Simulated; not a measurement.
# Angle-resolved view of monolayer T-TiS2, strain +3 %, part 2 of 2

Aim: the bands that angle-resolved photoemission would see on monolayer T-TiS2, strain +3 %, and the vacuum level.

DFT, PBEsol, plane-wave PAW, scalar-relativistic; PAW set soft_1.

So far, gap on the k-mesh (eV): step 2 (relaxation) 0.366.

### Step 3. Layer-resolved bands, DOS and potential (continued)

A(k,E), middle over k along the path and E. Zero: valence-band maximum.

Ten even steps from '_' (0.00 eV⁻¹) to '@' (2.40 eV⁻¹), each cell a mean:
```
**==--------++**++--..______..------==--..________..::--==**
______......______________________..________________________
......__..........________________..............____........
@@@@@@@@@@%%**====----::::::----==**##%%%%%%%%%%%%@@@@@@@@@@
====++++++====++++++--::::::--==--::......::------::--======
......__....::::----++##%%%%**==----------::::::::----::....
______________________..--..____________..........__________
________________....::::__..::....__________________________
__________..____..::::......::::........____________________
______..______......______________......::::::......________
--::..____........______________..____________....::::::----
::::----::......__________________........::------::::::::::
______..::--::::::::==++++++==--::::::----::........::..____
__....____..::::::::::______..::::..::..________________..__
--::::::----::----::....____..::----::........__........::--
__......____________....::....________....____________....__
__________________________________________............______
____________________________________________________________
____________________________________________________________
____________________________________________________________
____________________________________________________________
____________________________________________________________
```
Columns: k along the path (Å⁻¹) from 0 to 2.82; rows upwards: E (eV) from -7.51 to 3.31.

Peaks of A(k,E) at the labelled points: for each region the eleven nearest the zero at most, each over 6 % of that point's highest, and the highest may be left out; weight and spread sum the levels within three half widths or 0.3 eV, so near peaks share levels. Peaks of the spectral function, the first 40 of 57 rows:

| point | weight on | E (eV) | A (1/eV) | weight near the peak | rms spread of levels (eV) |
| --- | --- | --- | --- | --- | --- |
| K | total | -3.93 | 7.866 | 3 | 0.053 |
| K | total | -2.25 | 4.339 | 3 | 0.106 |
| K | total | -2.05 | 6.939 | 3 | 0.106 |
| K | total | 0.95 | 3.309 | 1 | 0 |
| K | total | 1.67 | 6.443 | 2 | 0 |
| K | total | 3.29 | 6.362 | 2 | 0 |
| K | top | -3.91 | 2.206 | 0.858 | 0.054 |
| K | top | -2.27 | 1.52 | 0.912 | 0.111 |
| K | top | -2.05 | 1.887 | 0.912 | 0.111 |
| K | top | 0.95 | 0.17 | 0.049 | 0 |
| K | top | 1.67 | 0.454 | 0.14 | 0 |
| K | top | 3.29 | 0.862 | 0.271 | 0 |
| K | middle | -3.93 | 1.769 | 0.626 | 0.046 |
| K | middle | -2.05 | 2.191 | 0.735 | 0.061 |
| K | middle | 0.95 | 2.326 | 0.704 | 0 |
| K | middle | 1.67 | 4.848 | 1.509 | 0 |
| K | middle | 3.29 | 3.789 | 1.19 | 0 |
| Γ | total | -4.19 | 3.224 | 1 | 0 |
| Γ | total | -2.87 | 6.384 | 2 | 0 |
| Γ | total | -0.93 | 3.317 | 1 | 0 |
| Γ | total | 0.01 | 6.678 | 2 | 0 |
| Γ | total | 0.49 | 6.684 | 2 | 0 |
| Γ | total | 1.39 | 3.31 | 1 | 0 |
| Γ | top | -4.19 | 0.826 | 0.257 | 0 |
| Γ | top | -2.87 | 1.127 | 0.352 | 0 |
| Γ | top | -0.93 | 0.966 | 0.293 | 0 |
| Γ | top | 0.01 | 2.38 | 0.741 | 0 |
| Γ | top | 0.47 | 0.416 | 0.096 | 0 |
| Γ | top | 1.39 | 0.523 | 0.157 | 0 |
| Γ | middle | -4.19 | 1.219 | 0.378 | 0 |
| Γ | middle | -2.87 | 2.796 | 0.878 | 0 |
| Γ | middle | -0.93 | 0.631 | 0.186 | 0 |
| Γ | middle | 0.01 | 0.626 | 0.129 | 0 |
| Γ | middle | 0.49 | 4.647 | 1.449 | 0 |
| Γ | middle | 1.39 | 1.526 | 0.46 | 0 |
| M | total | -4.91 | 3.194 | 1 | 0 |
| M | total | -3.71 | 3.267 | 1 | 0 |
| M | total | -2.61 | 4.114 | 2 | 0.087 |
| M | total | -2.45 | 4.107 | 2 | 0.087 |
| M | total | -1.51 | 5.061 | 2 | 0.053 |

The DOS has structure finer than the step of the table below, so its rows give means over 1 eV, whole bins alone (the curve runs from -15.0 to 5.81 eV). Peaks (eV: height): total -11.7: 9.22, -3.8: 5.64, -2.7: 7.30, 1.6: 7.75; S 3p -3.8: 4.39, -2.7: 4.71, -2.2: 2.22, -1.5: 3.04; Ti 3d -2.7: 2.37, 0.9: 3.22, 1.5: 6.43, 3.7: 2.52; S 3s -11.7: 8.27; Ti 4s -13.0: 0.288, -12.7: 0.277, -12.4: 0.261, -4.4: 0.148.

* holds the states left over by the projection beside any projected weight of its own. Table of DOS by E, zero at the valence-band maximum; means over each step; values in states/eV/cell:

| E (eV) | total | S 3p | Ti 3d | S 3s | Ti 4s | Ti 4p* |
| --- | --- | --- | --- | --- | --- | --- |
| -14 | 7.2e-5 | 0 | 0 | 4.0e-5 | 3.0e-5 | 0 |
| -13 | 0.570 | 0.0138 | 0.00268 | 0.359 | 0.191 | 0.00211 |
| -12 | 3.34 | 0.0450 | 0.230 | 2.90 | 0.144 | 0.0232 |
| -11 | 0.0858 | 6.4e-4 | 0.00769 | 0.0768 | 1.2e-4 | 5.8e-4 |
| -10 | 0 | 0 | 0 | 0 | 0 | 0 |
| -9 | 0 | 0 | 0 | 0 | 0 | 0 |
| -8 | 0 | 0 | 0 | 0 | 0 | 0 |
| -7 | 0 | 0 | 0 | 0 | 0 | 0 |
| -6 | 0 | 0 | 0 | 0 | 0 | 0 |
| -5 | 0.463 | 0.316 | 0.0830 | 0.00813 | 0.0504 | 0.00531 |
| -4 | 3.15 | 2.34 | 0.550 | 0.0945 | 0.109 | 0.0564 |
| -3 | 3.31 | 2.18 | 1.01 | 0.0358 | 0.0434 | 0.0461 |
| -2 | 2.72 | 2.08 | 0.515 | 0.0613 | 0.0176 | 0.0456 |
| -1 | 2.09 | 1.79 | 0.244 | 0.0215 | 0.00475 | 0.0298 |
| 0 | 0.509 | 0.277 | 0.214 | 0.00562 | 0.00341 | 0.00868 |
| 1 | 3.20 | 0.498 | 2.61 | 0.0200 | 0.0220 | 0.0523 |
| 2 | 2.56 | 0.440 | 2.07 | 0.00183 | 0.0266 | 0.0273 |
| 3 | 2.15 | 0.744 | 1.22 | 0.0765 | 0.00110 | 0.113 |
| 4 | 1.85 | 0.676 | 1.02 | 0.0844 | 0.00448 | 0.0613 |
| 5 | 0.0192 | 4.3e-4 | 1.0e-4 | 0.00182 | 0.00307 | 0.0138 |

Sums over each group's atoms; a table of it gives point samples, which can step over narrow peaks. Table of DOS of the group by E, zero at the valence-band maximum; values in states/eV:

| E (eV) | layer 1: S 3p | layer 3: S 3p | layer 2: Ti 3d | layer 1: S 3s | layer 3: S 3s | layer 2: Ti 4s |
| --- | --- | --- | --- | --- | --- | --- |
| -14 | 0 | 0 | 0 | 0 | 0 | 0 |
| -13 | 0.00728 | 0.00728 | 0.00199 | 0.203 | 0.203 | 0.251 |
| -12 | 0.0231 | 0.0231 | 0.143 | 1.06 | 1.06 | 0.165 |
| -11 | 0 | 0 | 0 | 0 | 0 | 0 |
| -10 | 0 | 0 | 0 | 0 | 0 | 0 |
| -9 | 0 | 0 | 0 | 0 | 0 | 0 |
| -8 | 0 | 0 | 0 | 0 | 0 | 0 |
| -7 | 0 | 0 | 0 | 0 | 0 | 0 |
| -6 | 0 | 0 | 0 | 0 | 0 | 0 |
| -5 | 0.108 | 0.108 | 0.0576 | 0.00226 | 0.00226 | 0.0378 |
| -4 | 1.27 | 1.27 | 0.684 | 0.0432 | 0.0432 | 0.0864 |
| -3 | 0.673 | 0.673 | 0.671 | 0.00337 | 0.00337 | 0.0244 |
| -2 | 0.660 | 0.660 | 0.377 | 0.0286 | 0.0286 | 0.0125 |
| -1 | 0.622 | 0.622 | 0.203 | 0.00795 | 0.00795 | 0.00220 |
| 0 | 0.0407 | 0.0407 | 0.00282 | 1.2e-5 | 1.2e-5 | 1.2e-5 |
| 1 | 0.190 | 0.190 | 2.03 | 0.00587 | 0.00587 | 0.0161 |
| 2 | 0.0930 | 0.0930 | 0.750 | 4.2e-4 | 4.2e-4 | 0.00850 |
| 3 | 0.500 | 0.500 | 1.78 | 0.0606 | 0.0606 | 0.00207 |
| 4 | 0.211 | 0.211 | 0.709 | 0.0401 | 0.0401 | 0.00729 |
| 5 | 0 | 0 | 0 | 0 | 0 | 1.5e-6 |

This run's widths, added to any smearing of the DOS itself: Gaussian 0.6 eV, Lorentzian 0.05 eV. Intensity against binding energy, zero at the valence-band maximum; values in % of the maximum within 13 eV:

| binding energy (eV) | 21.2 eV | 40.8 eV | 600 eV | 1486.7 eV | 9251.7 eV |
| --- | --- | --- | --- | --- | --- |
| -1 | 0.257 | 0.157 | 0.136 | 0.0603 | 0.0158 |
| 0 | 5.51 | 2.18 | 2.82 | 1.18 | 0.169 |
| 1 | 42.2 | 21.0 | 21.7 | 9.19 | 1.63 |
| 2 | 55.7 | 40.3 | 28.8 | 12.5 | 3.13 |
| 3 | 64.8 | 64.9 | 31.2 | 12.5 | 2.47 |
| 4 | 66.8 | 46.5 | 35.5 | 16.0 | 4.91 |
| 5 | 9.35 | 6.88 | 5.01 | 2.33 | 0.897 |
| 6 | 0.296 | 0.237 | 0.176 | 0.0907 | 0.0429 |
| 7 | 0.137 | 0.126 | 0.103 | 0.0636 | 0.0414 |
| 8 | 0.0831 | 0.0977 | 0.0945 | 0.0704 | 0.0570 |
| 9 | 0.0564 | 0.108 | 0.125 | 0.108 | 0.0995 |
| 10 | 0.0410 | 0.197 | 0.263 | 0.251 | 0.245 |
| 11 | - | 3.74 | 5.23 | 5.21 | 5.20 |
| 12 | - | 51.6 | 76.2 | 76.3 | 76.5 |
| 13 | - | 6.66 | 12.2 | 12.4 | 12.9 |
| 14 | - | 0.186 | 0.293 | 0.292 | 0.296 |

Maxima picked by a test of local sharpness, so broad peaks and shoulders can be missing; peaks within 0.45 eV of a curve's cut are left out. Valence peaks, by row:

| photon energy (eV) | binding energy (eV) | height (% of the maximum within 13 eV) | main shell | its share (%) |
| --- | --- | --- | --- | --- |
| 21.2 | 3.764 | 76.73 | S 3p | 81.66 |
| 21.2 | 2.614 | 100 | S 3p | 69.93 |
| 21.2 | 1.564 | 59.29 | S 3p | 86.3 |
| 40.8 | 11.76 | 69.7 | S 3s | 71.17 |
| 40.8 | 3.814 | 52.01 | Ti 3d | 79 |
| 40.8 | 2.664 | 100 | Ti 3d | 89.13 |
| 600 | 11.76 | 100 | S 3s | 96.69 |
| 600 | 3.764 | 41 | S 3p | 79.76 |
| 600 | 2.614 | 48.34 | S 3p | 75.49 |
| 600 | 1.564 | 30.74 | S 3p | 86.88 |
| 1487 | 11.76 | 100 | S 3s | 98.71 |
| 1487 | 3.764 | 18.61 | S 3p | 74.65 |
| 1487 | 2.614 | 19.44 | S 3p | 79.77 |
| 1487 | 1.564 | 13.24 | S 3p | 85.67 |
| 9252 | 11.76 | 100 | S 3s | 99.14 |
| 9252 | 3.764 | 5.701 | S 3s | 54.19 |
| 9252 | 2.514 | 4.001 | S 3p | 46.19 |

From the valence-band maximum. Planar mean, electrostatic potential against z:

| z (Å) | planar mean, electrostatic potential (eV) |
| --- | --- |
| 0 | 6.07 |
| 1 | 6.07 |
| 2 | 6.07 |
| 3 | 6.07 |
| 4 | 6.07 |
| 5 | 6.06 |
| 6 | 5.78 |
| 7 | -0.699 |
| 8 | -6.75 |
| 9 | -9.22 |
| 10 | -6.78 |
| 11 | 1.69 |
| 12 | 5.89 |
| 13 | 6.06 |
| 14 | 6.07 |
| 15 | 6.07 |
| 16 | 6.07 |
| 17 | 6.07 |

The intensity has structure finer than the step of the table below, so its rows give means over 0.5 eV, whole bins alone (the curve runs from -15.0 to 1.41 eV). Peaks (eV: height): S K-beta -3.79: 87.7, -2.59: 99.7; S K-beta, E along x -3.79: 90.5, -2.59: 103; S K-beta, E along y -3.79: 90.5, -2.59: 103; S K-beta, E along z -3.69: 83.0, -2.59: 93.7; S L2,3 -11.69: 96.7.

Shapes are the site's partial DOS without matrix elements, which overweights lines from ligand s bands. Intensity against emission energy less the core level's binding energy, zero at the valence-band maximum; means over each step; values in % of the unpolarised maximum:

| emission energy less the core level's binding energy (eV) | S K-beta | S K-beta, E along x | S K-beta, E along y | S K-beta, E along z | S L2,3 | Ti L-alpha |
| --- | --- | --- | --- | --- | --- | --- |
| -14.5 | 0.291 | 0.278 | 0.278 | 0.317 | 0.0823 | 0.117 |
| -14.0 | 0.351 | 0.323 | 0.323 | 0.408 | 0.144 | 0.161 |
| -13.5 | 0.505 | 0.416 | 0.416 | 0.684 | 0.973 | 0.262 |
| -13.0 | 0.874 | 0.661 | 0.661 | 1.30 | 6.71 | 0.587 |
| -12.5 | 1.31 | 1.05 | 1.05 | 1.83 | 12.0 | 1.92 |
| -12.0 | 1.68 | 1.40 | 1.40 | 2.26 | 45.3 | 12.2 |
| -11.5 | 1.30 | 1.10 | 1.10 | 1.71 | 43.9 | 13.6 |
| -11.0 | 0.755 | 0.702 | 0.702 | 0.862 | 1.10 | 1.45 |
| -10.5 | 0.673 | 0.662 | 0.662 | 0.696 | 0.296 | 0.483 |
| -10.0 | 0.713 | 0.718 | 0.718 | 0.705 | 0.147 | 0.299 |
| -9.5 | 0.801 | 0.815 | 0.815 | 0.772 | 0.0892 | 0.241 |
| -9.0 | 0.928 | 0.952 | 0.952 | 0.879 | 0.0603 | 0.228 |
| -8.5 | 1.10 | 1.14 | 1.14 | 1.03 | 0.0438 | 0.237 |
| -8.0 | 1.34 | 1.39 | 1.39 | 1.23 | 0.0336 | 0.266 |
| -7.5 | 1.68 | 1.76 | 1.76 | 1.52 | 0.0270 | 0.316 |
| -7.0 | 2.18 | 2.31 | 2.31 | 1.93 | 0.0226 | 0.397 |
| -6.5 | 3.00 | 3.21 | 3.21 | 2.57 | 0.0200 | 0.532 |
| -6.0 | 4.49 | 4.91 | 4.91 | 3.66 | 0.0191 | 0.788 |
| -5.5 | 8.06 | 9.14 | 9.14 | 5.90 | 0.0221 | 1.48 |
| -5.0 | 19.5 | 23.2 | 23.2 | 12.0 | 0.130 | 6.33 |
| -4.5 | 41.7 | 48.1 | 48.1 | 29.0 | 0.523 | 16.8 |
| -4.0 | 74.7 | 78.8 | 78.8 | 66.6 | 1.49 | 36.0 |
| -3.5 | 77.0 | 78.8 | 78.8 | 73.4 | 1.64 | 34.1 |
| -3.0 | 77.6 | 81.4 | 81.4 | 69.9 | 0.322 | 54.1 |
| -2.5 | 94.1 | 96.1 | 96.1 | 90.1 | 1.13 | 77.0 |
| -2.0 | 76.6 | 75.7 | 75.7 | 78.3 | 1.03 | 32.1 |
| -1.5 | 75.2 | 71.7 | 71.7 | 82.3 | 0.699 | 23.8 |
| -1.0 | 59.4 | 49.4 | 49.4 | 79.4 | 0.321 | 15.5 |
| -0.5 | 42.1 | 30.3 | 30.3 | 65.6 | 0.111 | 7.66 |
| 0.0 | 17.0 | 13.7 | 13.7 | 23.8 | 0.0124 | 2.15 |
| 0.5 | 7.26 | 6.26 | 6.26 | 9.28 | 0.00748 | 0.844 |
| 1.0 | 4.17 | 3.66 | 3.66 | 5.18 | 0.00557 | 0.517 |

The spectra weight each projected shell by its atomic cross section (Dirac–Hartree–Slater) and angular factor, for linear light with the analyser at 0° from the polarisation. Broadening, on top of any smearing of the DOS itself: a Gaussian of 0.6 eV and a Lorentzian of 0.05 eV plus 0 times the binding energy (full widths), Fermi edge at 20 K. Each atom is damped by exp[−depth/(λ cos θ)], θ = 0° from the normal, λ from the universal curve. Curves are cut 10 eV under the photon energy, above any shell that the free atom's threshold puts out of reach, or at the lower edge of the window: 10.7 eV at 21.2 eV, 15 eV at 40.8 eV, 15 eV at 600 eV, 15 eV at 1486.7 eV and 15 eV at 9251.7 eV. A star in tables and legends marks shells that hold the states left over by the projection (0.9 % of the filled ones), a stand-in for orbitals that the files don't project on. Dipole terms alone, which is rough above 3 keV; no background, satellites or final-state effects.

How the area divides among the shells (%):

| shell | 21.2 eV | 40.8 eV | 600 eV | 1486.7 eV | 9251.7 eV |
| --- | --- | --- | --- | --- | --- |
| S 3s | 0.0 | 19.6 | 42.6 | 64.9 | 90.2 |
| S 3p | 79.4 | 11.7 | 47.3 | 30.0 | 5.1 |
| Ti 4s | 0.2 | 0.9 | 1.4 | 2.3 | 4.6 |
| Ti 3d | 20.4 | 67.7 | 8.5 | 2.6 | 0.1 |

Regions along c: top from 9.9 to 14.3 Å, middle from 8.3 to 9.5 Å.

States with weight above 0.08 nearest the zero at K of the zone, within the window kept, -4.9 to 3.3 eV (levels that the program groups as degenerate share a row):

| E (eV) | weight, total | weight, top | weight, middle |
| --- | --- | --- | --- |
| -3.94 | 2.00 | 0.54 | 0.49 |
| -3.83 | 1.00 | 0.32 | 0.14 |
| -2.27 | 1.00 | 0.39 | 0.06 |
| -2.05 | 2.00 | 0.52 | 0.68 |
| 0.95 | 1.00 | 0.05 | 0.70 |
| 1.66 | 2.00 | 0.14 | 1.51 |
| 3.29 | 2.00 | 0.27 | 1.19 |

States with weight above 0.08 nearest the zero at Γ of the zone, within the window kept, -4.9 to 3.3 eV (levels that the program groups as degenerate share a row):

| E (eV) | weight, total | weight, top | weight, middle |
| --- | --- | --- | --- |
| -4.19 | 1.00 | 0.26 | 0.38 |
| -2.88 | 2.00 | 0.35 | 0.88 |
| -0.93 | 1.00 | 0.29 | 0.19 |
| 0.00 | 2.00 | 0.74 | 0.13 |
| 0.48 | 2.00 | 0.10 | 1.45 |
| 1.39 | 1.00 | 0.16 | 0.46 |

States with weight above 0.08 nearest the zero at M of the zone, within the window kept, -4.9 to 3.3 eV (levels that the program groups as degenerate share a row):

| E (eV) | weight, total | weight, top | weight, middle |
| --- | --- | --- | --- |
| -4.92 | 1.00 | 0.28 | 0.23 |
| -3.71 | 1.00 | 0.34 | 0.15 |
| -2.62 | 1.00 | 0.23 | 0.30 |
| -2.45 | 1.00 | 0.25 | 0.36 |
| -1.57 | 1.00 | 0.32 | 0.21 |
| -1.46 | 1.00 | 0.33 | 0.14 |
| 0.39 | 1.00 | 0.15 | 0.50 |
| 1.40 | 1.00 | 0.01 | 0.91 |
| 1.67 | 1.00 | 0.03 | 0.81 |

The largest force component on a free atom is 0.063 eV/Å. The relaxation held a dispersion term that this run leaves out, so the two needn't agree; the term doesn't enter the levels.

### Step 4. Summary of results

```
ionisation potential          : 6.07 eV
electron affinity (Kohn–Sham) : 5.68 eV
```

What this shows: The valence top of monolayer T-TiS2, strain +3 % lies 6.07 eV below the vacuum and the lowest empty level 5.68 eV. The gap on the path is indirect, from Γ to M. At 21.2 eV the valence spectrum has its highest listed peaks within 10.2 eV at 1.6 eV (S 3p), 2.6 eV (S 3p) and 3.8 eV (S 3p). At 1486.7 eV the valence spectrum has its highest listed peak within 13 eV at 11.8 eV (S 3s). The shell named is the one with most of the intensity, cross sections included, not always the one with most states there. In the main run, from 1486.7 eV towards hard X-rays the S 3s share grows by 25 points, as its cross section falls more slowly with photon energy than those of the shells it gains on. The strain counts from the parent's lattice, not from this functional's own. The affinity uses the Kohn–Sham gap, which is too small, so the true affinity is lower and the true ionisation potential usually higher.

What the underlying runs cost (TiS2, 3 atoms, cutoff 420 eV), all on 4 threads of Arm Neoverse V2, shared host:

| run | level | k-mesh | wall time |
| --- | --- | --- | --- |
| relaxation of atoms | PBEsol+D3(BJ) | 6×6×1 | 1.5 s |
| SCF, states at listed k-points and DOS | PBEsol | 12×12×1 | 3 s |

[Logs are printed without paths, hosts, clocks, repeated set-up lines and the standing remarks that a program may print on its own settings, such as how far it seeks lower states.]

[Hosts, paths, dates, database ids (printed as entryN), source tags and the programs' standing remarks are cut or masked in the printed files.]

[Maps of the electrostatic potential energy from the program leave out the sawtooth potential of an applied field or a dipole correction, so their vacuum need not be flat; work functions include it.]
